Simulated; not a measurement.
An input for the program (SiO2 (I2_12_12_1)):

```yaml
crystal:
  lattice:
    - [-2.0577, 2.21005, 7.7862]
    - [2.0577, -2.21005, 7.7862]
    - [2.0577, 2.21005, -7.7862]
  atoms:
    - { symbol: Si, position: [0.5607868973, 0.8107868973, 0.75] }
    - { symbol: Si, position: [0.9392131027, 0.6892131027, 0.25] }
    - { symbol: Si, position: [0.8127622467, 0.0627622467, 0.75] }
    - { symbol: Si, position: [0.6872377533, 0.4372377533, 0.25] }
    - { symbol: O, position: [0.7002343136, 0.367965519, 0.8113341253] }
    - { symbol: O, position: [0.0566313938, 0.8889001883, 0.6886658747] }
    - { symbol: O, position: [0.7997656864, 0.6110998117, 0.6677312054] }
    - { symbol: O, position: [0.4433686062, 0.132034481, 0.8322687946] }
    - { symbol: O, position: [0.25, 0.5792044113, 0.3292044113] }
    - { symbol: O, position: [0.75, 0.9207955887, 0.1707955887] }
    - { symbol: O, position: [0.5629544324, 0.75, 0.3129544324] }
    - { symbol: O, position: [0.9370455676, 0.25, 0.1870455676] }
kpoints:
  mp_grid: { grid: [4, 4, 4] }
hamiltonian:
  xc: lda
  pseudopotentials: { kind: paw, paw: { folder: soft_1 }, xc_functional: pbe }
scf:
  occupations: { method: fixed }
gw:
  n_empty_bands: 1049
  ecut_chi: 220
  qp_bands: [v4, c4]
  qp_kpoints: band_edges
  screening: { model: contour_deformation }
```

```sh
dft run input.yaml --threads 3 --pin off --max-ram 92160MiB --backend cuda --events-out ev --progress --plain --runs-dir out --devices 1 --max-vram 13GiB
```

Q: How long will it take on 1 × NVIDIA H100 80GB HBM3 (shared by 6 runs) with 3 threads of AMD EPYC 7R13 (Zen 3), shared host, and how much memory?

It took 3.4 min; on shared hardware allow 1.7 min to 6.8 min. Peak host memory was 5.3 GiB. The sizes that set the cost: 2739 plane waves a state, 18 irreducible k points, 1081 bands summed, 1051 plane waves in the screening and 9 SCF cycles.

The screening grows as filled bands × empty bands × pairs of k points, times the square of the screening basis for the matrix.

[Paths, hosts, dates, memory and timing lines, banners, echoed tables and standing remarks are left out of the program output.]

[Logs are printed without paths, hosts, clocks, repeated set-up lines and the standing remarks that a program may print on its own settings, such as how far it seeks lower states.]

[Runs of the session that timed out or met a known fault of the program may be left out.]

[Cells called generated may have been cut or substituted from an entry of the Crystallography Open Database or the Materials Project.]

[Hosts, paths, dates, database ids (printed as entryN), source tags and the programs' standing remarks are cut or masked in the printed files.]
